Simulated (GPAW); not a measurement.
Computed results, one entry a study.

**GeF2 (P2_12_12_1): the Ge K absorption edge**

Symmetry: P2_12_12_1, No. 19, orthorhombic system. The conventional cell has a = 4.682 Å, b = 5.158 Å, c = 8.312 Å, α = 90.00°, β = 90.00°, γ = 90.00°. Nearest to Ge lie 3 F at 1.79 to 2.09 Å. Nearest to F lie 2 Ge at 1.90 to 2.09 Å. F has 1 Ge at 1.79 Å nearest. Farther neighbours and most contacts between anions are not listed.

```
method                        : X-ray absorption from dipole matrix elements to empty bands, plane-wave PAW LDA (and 1 further level or step)
program                       : GPAW 26.7.0
settings of one run           : absorber element Ge, edge K, core hole FCH, cutoff 500 eV, 4×3×2 k-mesh, smearing width 0.02 eV, charge keyword 0 e, hole distance 4.682 Å, k mesh spectrum 4×4×2, empty bands 122, core width tabulated 1.96 eV
cost                          : 4 runs, 2.7 min in all on 4 MPI ranks of Intel Xeon Platinum 8375C at 2.90GHz (Ice Lake), shared host (the runs of this entry)
notes                         : The script folds with a Gaussian, whereas the core hole’s own line is a Lorentzian, so the onset is too steep and the first peak too high. The holes are only 4.7 Å apart, so the shape is probably not converged with cell size; no larger cell was run here. The mesh is coarse (0.38 Å⁻¹ between points), so small maxima may be mesh ripples. The structure is a published determination, not relaxed.
absorber and edge             : Ge K, atom 1 of the ground-state input (counted from 1)
surroundings                  : 1 F at 1.79 Å, 1 F at 1.90 Å and 1 F at 2.09 Å (distorted pyramidal, site symmetry 1)
highest intensity below 24 eV : 0.6 eV above the zero, height 4.81
```

The Ge K edge of atom 1, with 1 F at 1.79 Å, 1 F at 1.90 Å and 1 F at 2.09 Å (distorted pyramidal, site symmetry 1), has its highest intensity of the first 24 eV at 0.6 eV above the zero, 4.8 times the mean level of the first 20 eV (Gaussian full width 1.96 eV up to 4 eV, rising linearly to 3.5 eV at 25 eV). Changing the core hole to XCH alters the shape by 13 % r.m.s., a modest effect on the whole.

[Logs are printed without paths, hosts, clocks, repeated set-up lines and the standing remarks that a program may print on its own settings, such as how far it seeks lower states.]

[Hosts, paths, dates, database ids (printed as entryN), source tags and the programs' standing remarks are cut or masked in the printed files.]

[Lists of maxima count a maximum above −3 eV only where it reaches 4 % of the highest in the window and stands out from its surroundings by 2 % of it (1.5 % where it reaches 55 %); shoulders and weaker maxima are passed over, and of the rest the first, up to two pre-edge ones and the few strongest are named.]
